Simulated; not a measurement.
# Ti3Sn: unfolded bands, part 3 of 3

Aim: the bands of Ti3Sn unfolded onto the small cell's zone, to see what the superstructure does to them. Spin–orbit coupling is left out of the bands unless a step names it.

DFT, r2SCAN, plane-wave PAW, default files, scalar-relativistic (the session's first sound run).

So far. Step 2 (Unfolding onto the small cell): At the Fermi level the DOS is 8.49 states/eV a cell, and on the broadened curves Ti 3d holds 91 % of the total there.

### Step 4. Other settings

This step: DFT, r2SCAN, plane-wave PAW, default files, scalar-relativistic; changed: scf.algorithm = "direct_min", basis.ecutrho_ratio = 9, scf.eigensolver.kind = "davidson".

Some settings are changed to see whether the read-outs move.

File input.yaml:

```yaml
crystal:
  lattice:
    - [5.912182085, 0.0, 0.0]
    - [-2.9560910425, 5.1200998774, 0.0]
    - [0.0, 0.0, 4.756222]
  atoms:
    - { symbol: Sn, position: [0.3333333333, 0.6666666667, 0.25] }
    - { symbol: Sn, position: [0.6666666667, 0.3333333333, 0.75] }
    - { symbol: Ti, position: [0.835748995, 0.164251005, 0.25] }
    - { symbol: Ti, position: [0.32850201, 0.164251005, 0.25] }
    - { symbol: Ti, position: [0.835748995, 0.67149799, 0.25] }
    - { symbol: Ti, position: [0.164251005, 0.835748995, 0.75] }
    - { symbol: Ti, position: [0.67149799, 0.835748995, 0.75] }
    - { symbol: Ti, position: [0.164251005, 0.32850201, 0.75] }
kpoints:
  mp_grid: { grid: [6, 6, 8] }
scf:
  occupations: { method: fermi_dirac, width: 0.05 }
  n_extra_bands: 11
  algorithm: direct_min
  eigensolver: { kind: davidson }
hamiltonian:
  xc: r2scan
  pseudopotentials: { kind: paw }
output:
  forces: true
  stress: true
  eigenstates:
    kpoints:
      - [0.0, 0.0, 0.0]
      - [0.25, 0.0, 0.0]
      - [0.5, 0.0, 0.0]
      - [-0.25, 0.0, 0.0]
      - [-0.166667, 0.333333, 0.0]
      - [-0.333334, -0.333334, 0.0]
      # [... 8 more points ...]
      - [-0.166667, 0.333333, 0.5]
      - [-0.333334, -0.333334, 0.5]
    e_range: [-9.0, 4.0]
    unfold: { supercell_matrix: [[2, 0, 0], [0, 2, 0], [0, 0, 1]] }
basis:
  ecutrho_ratio: 9
```

The run is started by

```bash
$ dft run input.yaml --threads 4 --pin off --max-ram 10240MiB --backend cpu --events-out ev --progress --plain --runs-dir out
```

Numbers of over 12 decimals in the logs are rounded to 6 here.

The log of the run:

```text
[...]
Crystal: 8 atoms, lattice volume = 143.975 Å³
Basis set: ecut = 500 eV, 3665 PW (Γ), exchange–correlation on 288×288×216 points (64 copies of the dense FFT grid, shifted against one another)
Bands: 61, of which v1, the nominal top of the filled ones, is band 50 counted from 1 (49 counted from 0)
Symmetry: 24 space group operations
[...]
k-points: 35 of 288
[...]
SCF iter   1: F=—  HF=-27106.031654 eV  |F-HF|=—  |Δ(HF+E_count)|=         —  Δρ=1.43e-2  dr2=3.16e-1  dr2_τ=6.61e-2  ethr=1.77e-3  ⟨swp⟩=6.6  Hψ=9641  notcnv=0
[...]
SCF iter   3: F=—  HF=-27106.168152 eV  |F-HF|=—  |Δ(HF+E_count)|=   1.84e-1  Δρ=1.98e-3  dr2=1.45e-2  dr2_τ=2.27e-4  ethr=9.42e-6  ⟨swp⟩=6.4  Hψ=11178  notcnv=0  defer=14
eigensolver tolerance schedule calibrated: the retry pair's looser diagonalisation under-reported the residual by θ = 0.35 (0.23/decade); ethr = c·dr2/N_el runs at the constant in force after the calibration composes with the one it found (an armed cap, an earlier calibration), c = 1.9e-2
SCF iter   4: F=—  HF=-27106.164025 eV  |F-HF|=—  |Δ(HF+E_count)|=   4.13e-3  Δρ=3.31e-4  dr2=1.83e-4  dr2_τ=6.69e-6  ethr=2.77e-6  ⟨swp⟩=4.1  Hψ=5424  notcnv=0  defer=4
[...]
SCF iter   8: F=-27106.163980 eV  HF=-27106.163980 eV  |F-HF|=4.15e-9  |Δ(HF+E_count)|=   1.04e-7  Δρ=1.69e-6  dr2=4.74e-9  dr2_τ=2.09e-10  ethr=6.61e-11  ⟨swp⟩=4.2  Hψ=5012  notcnv=0
the search or the solves at the SCF's close seem to have found levels that the self-consistency loop had missed (the run counts 1). By its estimate they hold under 1e-12 electrons; where the run keeps them, the occupations were computed again with them
SCF 1 converged in 8 iterations: F = -27106.163980 eV  dr2 = 4.74e-9
  Residual-converged pass: ⟨swp⟩=3.3  Hψ=4493  notcnv=0  max |occ|·‖R‖ = 6.7e-6 eV (tolerance 6.7e-6 eV)  dr2=7.18e-9  dr2_τ=3.01e-10  dr2_onsite=7.40e-10  max |Δocc| = 6.7e-10
[...]
SCF converged after 8 iterations
Stability not checked: this state was not tested for a lower state beside it, because a direct minimisation reached the state, and no test of it is asked (direct_minimisation; see scf.lower_state_search)
Free energy (F): -27106.163980 eV
[...]
Internal energy: -27106.094692 eV  (E = F + TS)
E sigma→0 (E₀):  -27106.129336 eV
Entropy (-TS):   -0.069288 eV (-8.661 meV/atom)
Fermi energy:    14.090894 eV
[...]
--- Forces (eV/Å), atoms counted from 1 ---
  atom   1  Sn     0.00000000     0.00000000     0.00000000
  atom   2  Sn     0.00000000    -0.00000000     0.00000000
  atom   3  Ti    -0.02641465     0.01525050     0.00000000
  atom   4  Ti     0.02641465     0.01525050     0.00000000
  atom   5  Ti     0.00000000    -0.03050101     0.00000000
  atom   6  Ti     0.02641465    -0.01525050     0.00000000
  atom   7  Ti    -0.02641465    -0.01525050     0.00000000
  atom   8  Ti     0.00000000     0.03050101     0.00000000
  max |Σ_I F_I| component: 1.73e-17 eV/Å
--- Stress (GPa, compression-positive) ---
       -1.205130       0.000000       0.000000
        0.000000      -1.205130       0.000000
        0.000000       0.000000      -0.938268
  P = ⅓ Tr σ = -1.1162 GPa (-11.162 kbar)
--- Band table (eV; the first three rows and the last of 35) ---
  k-point 0: bands = [... 46 lower, 12.9355, 13.0776, 13.0776, 13.4280, 14.5461, 14.5461, 14.5585, 14.6126, ... 7 higher]
  k-point 1: bands = [... 46 lower, 12.9232, 13.0868, 13.1172, 13.4391, 14.4820, 14.4820, 14.5887, 14.5887, ... 7 higher]
  k-point 2: bands = [... 46 lower, 12.8745, 13.3654, 13.3913, 13.5250, 14.3229, 14.3229, 14.4174, 14.4174, ... 7 higher]
  k-point 34: bands = [... 46 lower, 13.4540, 13.4540, 13.7258, 13.7258, 14.4169, 14.4169, 14.6523, 14.6523, ... 7 higher]
```

Elapsed: 49 s, on 4 threads of Arm Neoverse V2, shared host; peak memory 2.3 GiB.

Numbers from this step:

```yaml
free_energy: -27106.1640 eV
energy_at_zero_smearing: -27106.1293 eV
smearing_term_ts: 0.06929 eV
fermi_energy: 14.09 eV
pressure: -1.116 GPa
```

A(k,E), total over k along the path and E. Zero: Fermi level.

Ten even steps from '_' (0.0 eV⁻¹) to '@' (3.9 eV⁻¹), each cell a mean:
```
__::::..__......__::__--@@++%%++====++
__..--____....----::__________________
::--++++****++++**--::..____::______--
__..__..________::..__::--==::--==++__
____::..____..::--____..****##----....
--::--::----------==--==__::..++..==++
--++::==++::::..__==--..::______##____
..____::__::--..____..________..__++##
..____..__::__==____....________==----
____::__--::....--..______....--::::__
::::....==....____..::..__________::__
____________--__..____::____________..
______..__..____________--______::____
______..______::__________::__--______
____________________________--________
________________..____________________
______________________________________
______________________________________
______________________________________
______________________________________
______..______________..____::________
____..__________..______--==....__..__
```
Columns: k along the path (Å⁻¹) from 0 to 5.95 (not evenly spaced); rows upwards: E (eV) from -8.7 to 1.65.

Peaks of A(k,E) at the labelled points: for each region the eleven nearest the zero at most, each over 6 % of that point's highest, and the highest may be left out; weight and spread sum the levels within three half widths or 0.3 eV, so near peaks share levels. Peaks of the spectral function, the first 40 of 47 rows:

| point | weight on | E (eV) | A (1/eV) | weight near the peak | rms spread of levels (eV) |
| --- | --- | --- | --- | --- | --- |
| Γ | total | -3.26 | 2.388 | 0.436 | 0.072 |
| Γ | total | -2.94 | 0.754 | 0.106 | 0 |
| Γ | total | -2.64 | 0.71 | 0.208 | 0.151 |
| Γ | total | -2.08 | 3.916 | 0.609 | 0 |
| Γ | total | -1.4 | 1.823 | 0.849 | 0.115 |
| Γ | total | -1.16 | 3.983 | 1.188 | 0.139 |
| Γ | total | -1.02 | 2.643 | 0.934 | 0.072 |
| Γ | total | -0.66 | 1.912 | 0.284 | 0 |
| Γ | total | 0.46 | 3.879 | 0.618 | 0.01 |
| M | total | -2.94 | 4.044 | 0.631 | 0 |
| M | total | -2.64 | 2 | 0.931 | 0.141 |
| M | total | -2.08 | 0.911 | 0.13 | 0 |
| M | total | -1.4 | 4.066 | 1.05 | 0.09 |
| M | total | -1.28 | 2.849 | 1.604 | 0.169 |
| M | total | -1.16 | 1.74 | 1.604 | 0.169 |
| M | total | -1.02 | 3.755 | 1.022 | 0.121 |
| M | total | -0.66 | 1.647 | 0.239 | 0 |
| M | total | 0.48 | 6.878 | 1.461 | 0.031 |
| K | total | -1.98 | 4.62 | 0.717 | 0 |
| K | total | -1.46 | 3.103 | 0.477 | 0 |
| K | total | -0.92 | 2.761 | 0.693 | 0.073 |
| K | total | -0.78 | 2.192 | 0.693 | 0.073 |
| K | total | -0.28 | 1.042 | 0.15 | 0 |
| K | total | 0.02 | 0.597 | 0.224 | 0.139 |
| K | total | 0.38 | 1.62 | 1.3 | 0.077 |
| K | total | 0.6 | 6.901 | 1.3 | 0.077 |
| K | total | 1.1 | 1.68 | 0.251 | 0 |
| A | total | -4.16 | 3.745 | 0.591 | 0 |
| A | total | -2.54 | 0.973 | 0.15 | 0 |
| A | total | -1.38 | 2.626 | 0.459 | 0.056 |
| A | total | -0.46 | 7.396 | 1.962 | 0.15 |
| A | total | -0.16 | 5.346 | 0.808 | 0 |
| A | total | 1.64 | 13.27 | 2.086 | 0 |
| L | total | -4.16 | 2.988 | 0.47 | 0 |
| L | total | -2.54 | 8.19 | 1.283 | 0 |
| L | total | -1.38 | 8.006 | 1.847 | 0.08 |
| L | total | -1.22 | 4.737 | 1.847 | 0.08 |
| L | total | -0.46 | 2.004 | 1.346 | 0.124 |
| L | total | -0.16 | 6.847 | 1.064 | 0 |
| H | total | -8.2 | 1.38 | 0.221 | 0 |

Levels are drawn here with a half width of 0.05 eV, so heights of A(k,E) don't compare between steps with other widths.

The free energy moves by 0.0 meV an atom against the base run.

### Step 5. What came out

```yaml
least_gap_of_the_main_run_on_its_meshes_and_path: under 0.05 eV or none
weight_of_the_stored_levels_near_the_edges_6_ev_each_way_at_most_held_by_levels_of_under_half_a_state: 56 %, in 12.8 levels a point
strongest_listed_peak_within_13_ev_of_the_zero_at_1486p7_ev: 8.2 eV binding, mostly Sn 5s
strongest_listed_peak_within_13_ev_of_the_zero_at_21p2_ev: 0.7 eV binding, mostly Ti 3d
ti_3d_centre_of_the_filled_part: -1.64 eV (2.9 states an atom)
```

**Reading.** In Ti3Sn, 18 % of the unfolded weight of the stored levels near the edges (6 eV each way at most) lies in levels of weight 0.8 or more, which follow one band of the small cell, and 56 % in levels under 0.5; close or degenerate levels can share a band's weight without a visible splitting, and the cell has no clear gap on its mesh. At 21.2 eV the valence spectrum has its highest listed peaks within 10.8 eV at 0.7 eV (Ti 3d), 2.1 eV (Ti 3d) and 3.0 eV (Ti 3d). At 1486.7 eV the valence spectrum has its highest listed peaks within 13 eV at 0.8 eV (Ti 3d), 2.3 eV (Sn 5p), 3.0 eV (Sn 5p), 4.2 eV (Sn 5p) and 8.2 eV (Sn 5s), and the deeper Sn 4d line at 21.8 eV is higher still (without the spin–orbit splitting that a measurement shows). The shell named is the one with most of the intensity, cross sections included, not always the one with most states there. In the main run, from 1486.7 eV towards hard X-rays the Sn 5s share grows by 17 points, as its cross section falls more slowly with photon energy than those of the shells it gains on. The structure comes from a computed Materials Project entry, not from a measurement. Semilocal functionals put filled localised shells such as Sn 4d too near the top of the filled states. Spin–orbit coupling is left out, which matters for the heavy atoms here. The small cell is a construct: the lattice that results if the sites told apart by the superstructure are taken as alike. No such crystal need exist. Point labels of the unfolded spectra are those of the small cell's ideal zone; band tables of other cells use their own zones, and a strained cell shifts the points a little. In an ordered cell, fractional weights come from the new period, which folds the small cell's bands onto each other and mixes them.

[Logs are printed without paths, hosts, clocks, repeated set-up lines and the standing remarks that a program may print on its own settings, such as how far it seeks lower states.]

[Hosts, paths, dates, database ids (printed as entryN), source tags and the programs' standing remarks are cut or masked in the printed files.]

[Maps of the electrostatic potential energy from the program leave out the sawtooth potential of an applied field or a dipole correction, so their vacuum need not be flat; work functions include it.]
